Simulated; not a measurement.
# BaIrO3 (Pm-3m): following an unstable mode

Aim: this structure of BaIrO3 (Pm-3m) is to be tested for unstable modes, and one is followed downhill.

Program: an electronic-structure code. Level of theory: DFT PBEsol, scalar-relativistic, plane waves, PAW; PAW set soft_1. Results are calculated unless marked as measured.

## (1) The starting structure

It takes space group Pm-3m (No. 221, cubic). The conventional cell has a = 4.001 Å, b = 4.001 Å, c = 4.001 Å, α = 90.00°, β = 90.00°, γ = 90.00°. Nearest to Ba lie 12 O at 2.83 Å. Nearest to Ir lie 6 O at 2.00 Å. O has 2 Ir at 2.00 Å and 4 Ba at 2.83 Å nearest. Farther neighbours and most contacts between anions are not listed.

## (2) Phonons on a q mesh

The cell comes from relaxations at this level that are not shown. Stability and thermal properties need the whole zone. Linear response on a 4×4×4 q mesh gives force constants as far as a supercell of that size would.

The input, input.yaml:

```yaml
crystal:
  lattice:
    - [4.0010295742, 0.0, 0.0]
    - [0.0, 4.0010295742, 0.0]
    - [0.0, 0.0, 4.0010295742]
  atoms:
    - { symbol: Ba, position: [0.5, 0.5, 0.5] }
    - { symbol: Ir, position: [0.0, 0.0, 0.0] }
    - { symbol: O, position: [0.5, 0.0, 0.0] }
    - { symbol: O, position: [0.0, 0.5, 0.0] }
    - { symbol: O, position: [0.0, 0.0, 0.5] }
kpoints:
  mp_grid: { grid: [12, 12, 12] }
hamiltonian:
  xc: pbesol
  pseudopotentials: { kind: paw, paw: { folder: soft_1 }, xc_functional: pbe }
scf:
  occupations: { method: methfessel_paxton, width: 0.2 }
output:
  eigenvalues: true
phonons:
  method: dfpt
  qmesh: [4, 4, 4]
  temperatures: { t_max: 1000, t_step: 50 }
  qpath:
    path:
      - [[0.0, 0.0, 0.0], [0.0, 0.5, 0.0], [0.5, 0.5, 0.0], [0.0, 0.0, 0.0], [0.5, 0.5, 0.5], [0.0, 0.5, 0.0]]
      - [[0.5, 0.5, 0.5], [0.5, 0.5, 0.0]]
    npoints: 10
```

Started as:

```console
dft run input.yaml --threads 4 --pin off --max-ram 10240MiB --backend cpu --events-out ev --progress --plain --runs-dir out
```

Numbers of over 12 decimals in the logs are rounded to 6 here.

The log of the run:

```text
Engine: dft, x86_64-unknown-linux-gnu
Pseudopotentials: kind: paw
Pseudopotential: Ba, paw, valence charge 10, recommended cutoff 420 eV (normal), soft_1/Ba.paw
Pseudopotential: Ir, paw, valence charge 17, recommended cutoff 420 eV (normal), soft_1/Ir.paw
Pseudopotential: O, paw, valence charge 6, recommended cutoff 420 eV (normal), soft_1/O.paw
Functional definition: PBEsol
  exchange = pbesol_x
  correlation = pbesol_c
Crystal: 5 atoms, lattice volume = 64.049 Å³
Basis set: ecut = 420 eV, 1237 PW (Γ), exchange–correlation on 54×54×54 points (8 copies of the dense FFT grid, shifted against one another)
Bands: 28, of which v1, the nominal top of the filled ones, is band 23 counted from 1 (22 counted from 0)
Symmetry: 48 space group operations
k-points: 84 of 1728
Non-local potential: Ba, projectors of the file, l = 0: 3, l = 1: 2, l = 2: 2, l = 3: 2
Non-local potential: Ir, projectors of the file, l = 0: 3, l = 1: 2, l = 2: 2, l = 3: 1
Non-local potential: O, projectors of the file, l = 0: 2, l = 1: 2, l = 2: 1
PAW form: soft (Blöchl's): semilocal exchange-correlation on the pseudo side does not see the compensation charge
PAW frozen core: Ba, regenerated for the run's functional, and the local potential with it (the file was generated under x = pbe(κ = 0.804, μ = 0.219515), c = pbe(β = 0.066725))
PAW frozen core: Ir, regenerated for the run's functional, and the local potential with it (the file was generated under x = pbe(κ = 0.804, μ = 0.219515), c = pbe(β = 0.066725))
PAW frozen core: O, regenerated for the run's functional, and the local potential with it (the file was generated under x = pbe(κ = 0.804, μ = 0.219515), c = pbe(β = 0.066725))
PAW one-centre angular grid: Ba, 194 points (default); XC on 64 Gauss nodes
PAW one-centre angular grid: Ir, 590 points (default); XC on 64 Gauss nodes
PAW one-centre angular grid: O, 110 points (default); XC on 64 Gauss nodes
Initial density: superposition of atomic densities (chi_scale 0.1, normalization cell, long waves kept (reshape's long-wave potential 0.00 eV rms))
Initial wavefunctions: pseudopotential atomic-orbital guess
Functional: x = pbesol(κ = 0.804, μ = 0.123457), c = pbesol(β = 0.046)
SCF iter   1: F=—  HF=-19347.700829 eV  |F-HF|=—  |Δ(HF+E_count)|=         —  Δρ=8.90e-2  dr2=5.47e0  ethr=3.10e-3  ⟨swp⟩=8.0  Hψ=11763  notcnv=0
preconditioner: auto → Kerker (q_TF=auto, 2.572 Å⁻¹)  [metal: Δε(μ)=0.022 eV  Ē_g=11.835 eV  σ=0.200 eV  W_gap=0.09  n_scr=18 (ndim 8)  ℏωp=27.4 eV  f_vac=0.000  D(μ)=3.44/eV (n_scr^D=26)]
SCF iter   2: F=—  HF=-19346.726780 eV  |F-HF|=—  |Δ(HF+E_count)|=   9.74e-1  S|Δr|=    0.00e0  Δρ=4.78e-2  dr2=2.13e0  ethr=3.10e-3  ⟨swp⟩=2.8  Hψ=4336  notcnv=0  defer=56
SCF iter   3: F=—  HF=-19346.107598 eV  |F-HF|=—  |Δ(HF+E_count)|=   6.19e-1  S|Δr|=    0.00e0  Δρ=1.17e-2  dr2=2.35e-1  ethr=3.10e-3  ⟨swp⟩=3.1  Hψ=4448  notcnv=0  defer=56
SCF iter   4: F=—  HF=-19346.021031 eV  |F-HF|=—  |Δ(HF+E_count)|=   8.66e-2  S|Δr|=    0.00e0  Δρ=5.01e-3  dr2=2.05e-2  ethr=5.23e-4  ⟨swp⟩=2.6  Hψ=4560  notcnv=0  defer=44
SCF iter   5: F=—  HF=-19346.014512 eV  |F-HF|=—  |Δ(HF+E_count)|=   6.52e-3  S|Δr|=    0.00e0  Δρ=9.24e-4  dr2=4.45e-4  ethr=4.56e-5  ⟨swp⟩=2.0  Hψ=3522  notcnv=0  defer=44
SCF iter   6: F=—  HF=-19346.014614 eV  |F-HF|=—  |Δ(HF+E_count)|=   1.02e-4  S|Δr|=    0.00e0  Δρ=2.06e-4  dr2=2.60e-5  ethr=9.89e-7  ⟨swp⟩=2.3  Hψ=3707  notcnv=0  defer=44
SCF iter   7: F=—  HF=-19346.014629 eV  |F-HF|=—  |Δ(HF+E_count)|=   1.47e-5  S|Δr|=    0.00e0  Δρ=4.84e-5  dr2=1.85e-6  ethr=5.77e-8  ⟨swp⟩=2.0  Hψ=3617  notcnv=0  defer=44
SCF iter   8: F=—  HF=-19346.014631 eV  |F-HF|=—  |Δ(HF+E_count)|=   1.46e-6  S|Δr|=    0.00e0  Δρ=1.40e-5  dr2=1.57e-7  ethr=4.10e-9  ⟨swp⟩=2.2  Hψ=3384  notcnv=0  defer=44
SCF iter   9: F=—  HF=-19346.014631 eV  |F-HF|=—  |Δ(HF+E_count)|=   7.35e-8  S|Δr|=    0.00e0  Δρ=1.91e-6  dr2=1.45e-9  ethr=3.49e-10  ⟨swp⟩=2.1  Hψ=3577  notcnv=0  defer=44
SCF iter  10: F=—  HF=-19346.014631 eV  |F-HF|=—  |Δ(HF+E_count)|=  8.15e-10  S|Δr|=    0.00e0  Δρ=3.94e-7  dr2=5.30e-11  ethr=3.23e-12  ⟨swp⟩=2.3  Hψ=3859  notcnv=0  defer=44
SCF iter  11: F=-19346.014631 eV  HF=-19346.014631 eV  |F-HF|=3.64e-12  |Δ(HF+E_count)|=  5.09e-11  S|Δr|=    0.00e0  Δρ=5.85e-8  dr2=1.48e-12  ethr=1.00e-12  ⟨swp⟩=10.7  Hψ=12741  notcnv=0
SCF 1 converged in 11 iterations: F = -19346.014631 eV  dr2 = 1.48e-12
  greatest PAW one-centre occupation: 1.000 electrons in one spin orbital (limit 2), on the Ir atom at site 1 (counted from 0), in its partial waves of l = 0
phonons: the bands overlap, so this run is a metal and interpolates without the dipole-dipole term. If the crystal is really an insulator or semiconductor, its LO-TO splitting is missing
NSCF: frozen V_eff on 84 k-points
WARN: eigensolver did not converge (k=16): 1 band(s) unlocked after 20 sweeps at ethr=1.58e-12 eV (storage-precision floor; scheduled 1.00e-12 eV) (lowest unlocked band 27, counted from 0; max residual 1.29e-5 eV among the unlocked bands, 1.29e-5 eV over every band; other slots of this pass that fall short are told together in one closing line; warning suppressed until the next SCF loop or pass starts)
WARN: eigensolver did not converge in 9 slots of this pass, the one above among them; of largest residual over every band (k=25): 1 band(s) unlocked (lowest unlocked band 27, counted from 0; max residual 3.52e-3 eV among the unlocked bands, 3.52e-3 eV over every band); of lowest unlocked band (k=16): band 27
NSCF: frozen V_eff on 343 k-points
DFPT response loops at q = (0, 0, 0) (fractional): preconditioner auto → Kerker (q_TF=auto, 2.572 Å⁻¹) (partly filled bands, converged f_vac=0.000); β = 1.00, the filter's whole step (`scf.mixing.beta` (0.50) is not read by the response loops under this deck's `scf.mixing.preconditioner`; to damp them name `kerker` or `kerker_dos`, under which they read `scf.mixing.beta`, and type it under 1.00, their step now; both keys bind the ground state too); Broyden in place of MSR1
NSCF: frozen V_eff on 1176 k-points
DFPT response loops at q = (0, 0, 0.25) (fractional): mixed as the last ones told, above
NSCF: frozen V_eff on 686 k-points
DFPT response loops at q = (0, 0, -0.5) (fractional): mixed as the last ones told, above
NSCF: frozen V_eff on 2016 k-points
DFPT response loops at q = (0, 0.25, 0.25) (fractional): mixed as the last ones told, above
NSCF: frozen V_eff on 1176 k-points
DFPT response loops at q = (0, 0.25, -0.5) (fractional): mixed as the last ones told, above
NSCF: frozen V_eff on 686 k-points
DFPT response loops at q = (0, -0.5, -0.5) (fractional): mixed as the last ones told, above
NSCF: frozen V_eff on 3456 k-points
DFPT response loops at q = (0.25, 0.25, 0.25) (fractional): mixed as the last ones told, above
NSCF: frozen V_eff on 2016 k-points
DFPT response loops at q = (0.25, 0.25, -0.5) (fractional): mixed as the last ones told, above
NSCF: frozen V_eff on 1176 k-points
DFPT response loops at q = (0.25, -0.5, -0.5) (fractional): mixed as the last ones told, above
NSCF: frozen V_eff on 686 k-points
DFPT response loops at q = (-0.5, -0.5, -0.5) (fractional): mixed as the last ones told, above
SCF converged after 11 iterations
Stability not checked: this state was not tested for a lower state beside it, because cold or Methfessel-Paxton smearing, or corrected tetrahedra, fill the levels in a way that the test cannot read (fill_not_monotonic; see scf.lower_state_search)
Free energy (F): -19346.014631 eV
Harris-Foulkes:  -19346.014631 eV  (|F-HF|=3.64e-12)
Internal energy: -19346.017117 eV  (E = F + TS)
E sigma→0 (E₀):  -19346.015252 eV
Entropy (-TS):   0.002487 eV (0.497 meV/atom)
Fermi energy:    13.943073 eV
--- Per-component energies (eV) ---
  E_band       = -192.308421
  E_kinetic    = 1204.497725
  E_local      = -3092.459383  (includes V_loc(G=0)·N_el)
  E_nonlocal   = 447.264294
  E_hartree    = 1179.539645
  E_xc         = -637.394120
  E_vxc        = -656.487924  (∫ρ·V_xc dr)
  E_paw        = -14710.376357  (= ΣΔE_a)
  E_vpaw       = -454.205274  (= ΣTr[D̂ρ^β])
  E_aug_tail   = 0.002836  (compensation charges beyond the density's cutoff)
  E_ewald      = -3737.614408
  E_core_change = 0.522649  (= ΣΔE_core)
  E_smearing   = 0.002487  (= −TS)
  E_closure    = 0.000000  (closes the sum)
  Σ components = -19346.014631   (vs F -19346.014631, Δ=0.00e0)
--- Band table (eV; the first three rows and the last of 84) ---
  k-point 0: bands = [... 19 lower, 10.7260, 11.5143, 11.5143, 11.5143, 13.5435, 13.5435, 17.2059, 17.2059, ... 1 higher]
  k-point 1: bands = [... 19 lower, 11.0884, 11.2509, 11.6644, 11.6644, 13.5441, 13.9821, 17.3326, 17.3396, ... 1 higher]
  k-point 2: bands = [... 19 lower, 11.1187, 11.1187, 12.1853, 12.1853, 13.5455, 14.7701, 17.6802, 17.7163, ... 1 higher]
  k-point 83: bands = [... 19 lower, 11.8811, 14.6927, 14.6927, 14.6927, 18.6705, 18.6705, 18.6705, 19.7131, ... 1 higher]
--- Phonons (Γ-DFPT): 4 representative perturbations + reference (Σ response iterations 12) ---
  ASR residual: 2.778e-5 → 0.000e0 eV/Å²; symmetrization residual: 5.320e-6 eV/Å²
  ASR residual per site (eV/Å²): 8.81e-6 3.60e-6 2.78e-5 2.78e-5 2.78e-5
  Γ frequencies (cm⁻¹): 0.00 0.00 0.00 48.08 48.08 48.08 78.77 78.77 78.77 125.80 125.80 125.80 559.28 559.28 559.28
--- Phonons (arbitrary-q DFPT): 10 irreducible q on the 4×4×4 mesh ---
  q = [0.0000, 0.0000, 0.0000] (star 1, of the zone-centre solve; hermiticity 6.20e-7, symmetrization 1.88e-13): -0.00 -0.00 0.00 48.08 48.08 48.08 78.77 78.77 78.77 125.80 125.80 125.80 559.28 559.28 559.28
  q = [0.0000, 0.0000, 0.2500] (star 6, 9 solved perturbations in 4536 linear systems a pass and spin channel, the states on 588 of 1728 k-point pairs; hermiticity 4.45e-7, symmetrization 3.77e-13): -68.27 -68.27 63.61 63.61 83.70 92.08 92.08 100.87 121.58 121.58 138.01 187.51 558.54 558.54 641.54
  q = [0.0000, 0.0000, -0.5000] (star 3, 9 solved perturbations in 2646 linear systems a pass and spin channel, the states on 343 of 1728 k-point pairs; hermiticity 3.64e-7, symmetrization 1.27e-11): -142.64 -142.64 79.21 97.34 97.34 113.81 113.81 116.20 116.20 130.69 176.75 225.96 558.01 558.01 708.71
  q = [0.0000, 0.2500, 0.2500] (star 12, 9 solved perturbations in 7686 linear systems a pass and spin channel, the states on 1008 of 1728 k-point pairs; hermiticity 4.98e-7, symmetrization 8.22e-14): -109.17 -30.64 8.86 68.42 84.94 100.77 101.49 119.33 119.93 149.43 160.44 219.11 557.50 638.40 648.75
  q = [0.0000, 0.2500, -0.5000] (star 12, 15 solved perturbations on 588 of 1728 k-point pairs; hermiticity 6.58e-7, symmetrization 1.28e-11): -178.66 -129.70 61.13 64.91 87.33 95.09 106.96 124.96 130.00 173.59 194.20 230.15 556.79 637.30 707.94
  q = [0.0000, -0.5000, -0.5000] (star 3, 9 solved perturbations in 2646 linear systems a pass and spin channel, the states on 343 of 1728 k-point pairs; hermiticity 8.11e-7, symmetrization 1.26e-11): -175.27 -108.10 -108.10 -58.68 -58.68 92.18 121.27 121.27 150.59 212.54 212.54 247.49 556.29 703.44 718.95
  q = [0.2500, 0.2500, 0.2500] (star 8, 4 solved perturbations in 4536 linear systems a pass and spin channel, the states on 1728 of 1728 k-point pairs; hermiticity 8.12e-8, symmetrization 2.89e-13): -129.44 -84.77 -84.77 90.97 91.35 91.35 129.70 129.70 160.64 160.64 174.25 220.12 633.86 646.64 646.64
  q = [0.2500, 0.2500, -0.5000] (star 12, 9 solved perturbations in 7686 linear systems a pass and spin channel, the states on 1008 of 1728 k-point pairs; hermiticity 3.77e-7, symmetrization 1.20e-11): -184.11 -168.93 -95.36 91.04 94.41 107.00 127.77 141.55 162.09 190.01 197.98 211.34 633.57 639.85 705.08
  q = [0.2500, -0.5000, -0.5000] (star 6, 9 solved perturbations in 4536 linear systems a pass and spin channel, the states on 588 of 1728 k-point pairs; hermiticity 4.25e-7, symmetrization 1.03e-11): -188.44 -170.59 -170.59 89.55 89.55 104.94 131.99 131.99 187.43 204.67 218.15 218.15 633.56 702.97 713.56
  q = [-0.5000, -0.5000, -0.5000] (star 1, 4 solved perturbations in 931 linear systems a pass and spin channel, the states on 343 of 1728 k-point pairs; hermiticity 8.32e-8, symmetrization 1.00e-11): -190.92 -190.92 -190.92 115.66 115.66 115.66 162.92 162.92 162.92 228.67 228.67 228.67 690.11 718.80 718.80
  sum rule: each row above includes the acoustic sum rule's correction from the zone centre's row sums; it moved no ω² by more than (0.69 cm⁻¹)²
  mesh force constants: q→R imaginary residual 1.07e-18; ASR residual 2.778e-5 → 0.000e0 eV/Å²; symmetrization residual 1.776e-14 eV/Å²
  interpolated dispersion: 62 rows × 15 modes
  density of states and harmonic sums: on the 16×16×16 q-mesh, interpolated from the force constants of a 4×4×4 supercell (no non-analytic term)
  largest difference from the sums on the solved wave vectors: F 5.94e-3 eV, S 1.60e-5 and C_V 1.01e-5 eV/K
  zero-point energy: 0.195508 eV/cell   skipped modes (ω ≤ 0): 404, of them read as no rigid motion or as one in doubt: 401 (2.460e0 modes/cell left out, lowest -191.24 cm⁻¹)   left out of the sums: 1.64e-1 of the cell's modes: C_V's classical limit lies that fraction below 3 k_B per atom; for a crystal, a wire or a layer, F and S can be off by more, and a phonons.interpolated_qmesh denser along its periods is the remedy for the sampling
```

It took 20 min on 4 threads of Intel Xeon Platinum 8559C (Emerald Rapids), shared host; peak memory 6.1 GiB; 76 min of CPU time.

The column dr2 measures how far the density is from self-consistency, as an energy; F and HF (Harris–Foulkes) agree once it is small.

This run has no spin polarisation, although Ir can carry a moment.

This step gave:

```
volume per atom                                         : 12.81 Å³
gap on the k-mesh                                       : 0 eV
sum-rule residual before enforcement                    : 2.78e-5 eV/Å²
lowest frequency on the path                            : -191.2 cm⁻¹
point group                                             : m-3m
highest frequency on the path or at a solved wavevector : 719 cm⁻¹
highest optical mode at the zone centre (no LO-TO term) : 559.3 cm⁻¹
lowest optical zone-centre mode                         : 48.08 cm⁻¹
lowest mode on the q mesh (acoustic modes at Γ apart)   : -190.9 cm⁻¹
```

Frequencies (cm⁻¹) solved at each irreducible wavevector; negative means imaginary. Frequencies by wavevector, by row:

| q in reciprocal lattice units | star | mode 1 | mode 2 | mode 3 | mode 4 | mode 13 | mode 14 | mode 15 |
| --- | --- | --- | --- | --- | --- | --- | --- | --- |
| 0 0 0 | 1 | 0 | 0 | 0 | 48.1 | 559.3 | 559.3 | 559.3 |
| 0 0 0.25 | 6 | -68.3 | -68.3 | 63.6 | 63.6 | 558.5 | 558.5 | 641.5 |
| 0 0 -0.5 | 3 | -142.6 | -142.6 | 79.2 | 97.3 | 558 | 558 | 708.7 |
| 0 0.25 0.25 | 12 | -109.2 | -30.6 | 8.9 | 68.4 | 557.5 | 638.4 | 648.8 |
| 0 0.25 -0.5 | 12 | -178.7 | -129.7 | 61.1 | 64.9 | 556.8 | 637.3 | 707.9 |
| 0 -0.5 -0.5 | 3 | -175.3 | -108.1 | -108.1 | -58.7 | 556.3 | 703.4 | 719 |
| 0.25 0.25 0.25 | 8 | -129.4 | -84.8 | -84.8 | 91 | 633.9 | 646.6 | 646.6 |
| 0.25 0.25 -0.5 | 12 | -184.1 | -168.9 | -95.4 | 91 | 633.6 | 639.9 | 705.1 |
| 0.25 -0.5 -0.5 | 6 | -188.4 | -170.6 | -170.6 | 89.5 | 633.6 | 703 | 713.6 |
| -0.5 -0.5 -0.5 | 1 | -190.9 | -190.9 | -190.9 | 115.7 | 690.1 | 718.8 | 718.8 |

Interpolated from a 4×4×4 q mesh. Phonon branches along the path, in cm⁻¹:

```csv
point,branch 1,branch 2,branch 3,branch 4,branch 12,branch 13,branch 14,branch 15
Γ,0,0,0,48,126,559,559,559
halfway,-68,-68,64,64,188,558,558,642
X,-143,-143,79,97,226,558,558,709
halfway,-179,-130,61,65,230,557,637,708
M,-175,-108,-108,-59,248,556,703,719
halfway,-109,-31,9,68,219,558,638,649
Γ,0,0,0,48,126,559,559,559
halfway,-129,-85,-85,91,220,634,647,647
R,-191,-191,-191,116,229,690,719,719
halfway,-184,-169,-95,91,211,634,640,705
X,-143,-143,79,97,226,558,558,709
jump to R,-191,-191,-191,116,229,690,719,719
halfway,-188,-171,-171,90,218,634,703,714
M,-175,-108,-108,-59,248,556,703,719
```

Symmetry leaves 10 wavevectors to solve. The lowest mode among them, the acoustic zeros apart, lies at q = (-0.5, -0.5, -0.5) and is imaginary, 190.9i cm⁻¹, so the energy falls along it.

## (3) The mode frozen in, largest atomic shift 0 Å

The mode followed lies at q = (-0.5, -0.5, -0.5) with frequency 190.9i cm⁻¹ and is 3-fold degenerate, the softest among the wavevectors solved. At small amplitude the distorted cell has space group no. 74 by a symmetry search on the positions. The undistorted cell that holds it gives the zero of energy on the same k mesh.

System of this step: BaIrO3. Symmetry: Pm-3m, No. 221, cubic system. Conventional cell: a = 4.001 Å, b = 4.001 Å, c = 4.001 Å, α = 90.00°, β = 90.00°, γ = 90.00°. Nearest to Ba lie 12 O at 2.83 Å. Ir has 6 O at 2.00 Å nearest. Nearest to O lie 2 Ir at 2.00 Å and 4 Ba at 2.83 Å. Farther neighbours and most contacts between anions are not listed.

The input, input.yaml:

```yaml
crystal:
  lattice:
    - [4.0010295742, 4.0010295742, 0.0]
    - [4.0010295742, 0.0, 4.0010295742]
    - [4.0010295742, 0.0, -4.0010295742]
  atoms:
    - { symbol: Ba, position: [0.5, 0.25, 0.75] }
    - { symbol: Ba, position: [0.5, 0.75, 0.25] }
    - { symbol: Ir, position: [0.0, 0.0, 0.0] }
    - { symbol: Ir, position: [0.0, 0.5, 0.5] }
    - { symbol: O, position: [0.0, 0.25, 0.25] }
    - { symbol: O, position: [0.0, 0.75, 0.75] }
    - { symbol: O, position: [0.5, 0.75, 0.75] }
    - { symbol: O, position: [0.5, 0.25, 0.25] }
    - { symbol: O, position: [0.0, 0.25, 0.75] }
    - { symbol: O, position: [0.0, 0.75, 0.25] }
kpoints:
  mp_grid: { grid: [10, 10, 10] }
hamiltonian:
  xc: pbesol
  pseudopotentials: { kind: paw, paw: { folder: soft_1 }, xc_functional: pbe }
scf:
  occupations: { method: methfessel_paxton, width: 0.2 }
output:
  forces: true
  stress: true
  eigenvalues: true
```

The log of the run:

```text
[...]
Crystal: 10 atoms, lattice volume = 128.099 Å³
Basis set: ecut = 420 eV, 2445 PW (Γ), exchange–correlation on 80×80×80 points (8 copies of the dense FFT grid, shifted against one another)
Bands: 55, of which v1, the nominal top of the filled ones, is band 45 counted from 1 (44 counted from 0)
Symmetry: 96 space group operations
[...]
k-points: 47 of 1000
[...]
k-point 0: bands = [... 41 lower, 11.8805, 11.8805, 13.5555, 13.5555, 14.6980, 14.6980, 14.6980, 17.2038, ... 6 higher]
  k-point 1: bands = [... 41 lower, 11.8056, 11.8481, 13.8212, 13.8212, 14.6265, 14.6320, 14.6320, 17.3443, ... 6 higher]
  k-point 2: bands = [... 41 lower, 11.8691, 11.8691, 14.4160, 14.4411, 14.4411, 14.4543, 14.4543, 17.7340, ... 6 higher]
  k-point 46: bands = [... 41 lower, 13.0278, 13.7683, 13.7928, 13.8183, 13.9198, 14.4195, 14.6250, 17.4505, ... 6 higher]
[key lines of the parts left out:]
SCF converged after 9 iterations
Free energy (F): -38692.028711 eV
Fermi energy:    13.941178 eV
P = ⅓ Tr σ = 0.1594 GPa (1.594 kbar)
```

Run time: 4.2 s. Hardware: 4 threads; peak memory 0.69 GiB.

This step gave:

* pressure: 0.1594 GPa
* energy from the undistorted cell: 0 meV/atom

The run ends at a pressure of 0.16 GPa.

(Part 1 of 3 ends here.)

[Logs are printed without paths, hosts, clocks, repeated set-up lines and the standing remarks that a program may print on its own settings, such as how far it seeks lower states.]

[Hosts, paths, dates, database ids (printed as entryN), source tags and the programs' standing remarks are cut or masked in the printed files.]
